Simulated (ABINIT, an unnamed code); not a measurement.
Planning a run of ABINIT 10.8.3.22 (patched build) on LiF (Griceite). The input:

```
acell 3*1.0 Angstrom
rprim 
  -0.000000000000 2.014000000000 2.014000000000
  2.014000000000 -0.000000000000 2.014000000000
  2.014000000000 2.014000000000 -0.000000000000
ntypat 2
znucl 3 9
natom 2
typat 1 2
xred 
  0.000000000000 0.000000000000 0.000000000000
  0.500000000000 0.500000000000 0.500000000000
pp_dirpath "pseudos"
pseudos "Li.upf, F.upf"
ecut 36
ngkpt 6 6 6
nshiftk 1
shiftk 0 0 0
kptopt 1
chksymbreak 0
istwfk *1
occopt 1
irdwfk 1
optdriver 99
bs_calctype 1
mbpt_sciss 4.717 eV
bs_loband 3
nband 7
bs_exchange_term 1
bs_coulomb_term 11
bs_coupling 0
bs_algorithm 1
bs_freq_mesh 0 20 0.1 eV
zcut 0.15 eV
ecuteps 4
ecutwfn 18
inclvkb 2
irdscr 1
indata_prefix "in"
outdata_prefix "out"
tmpdata_prefix "tmp"
```

```sh
abinit run.abi > log
```

**Question.** Estimate wall time and host memory on 1 MPI rank of Intel Xeon 6975P-C (Granite Rapids), shared host.

It took 24 s; on shared hardware allow 12 s to 49 s. Peak host memory was 0.1 GiB.

The kernel grows as the square of the matrix size, and full diagonalisation as its cube.

[Paths, hosts, dates, memory and timing lines, banners, echoed tables and standing remarks are left out of the program output.]

[Logs are printed without paths, hosts, clocks, repeated set-up lines and the standing remarks that a program may print on its own settings, such as how far it seeks lower states.]

[Runs of the session that timed out or met a known fault of the program may be left out.]

[Hosts, paths, dates, database ids (printed as entryN), source tags and the programs' standing remarks are cut or masked in the printed files.]

[G0W0 gaps are taken among the corrected bands and points alone; a level outside them can change the order at an edge.]

[Where the unnamed code stands beside ABINIT at settings called matched, ABINIT's density can come from a denser mesh and the files from another edition; pairs whose starting gaps differed by over 0.03 eV were left out, so agreement reads better than it is.]
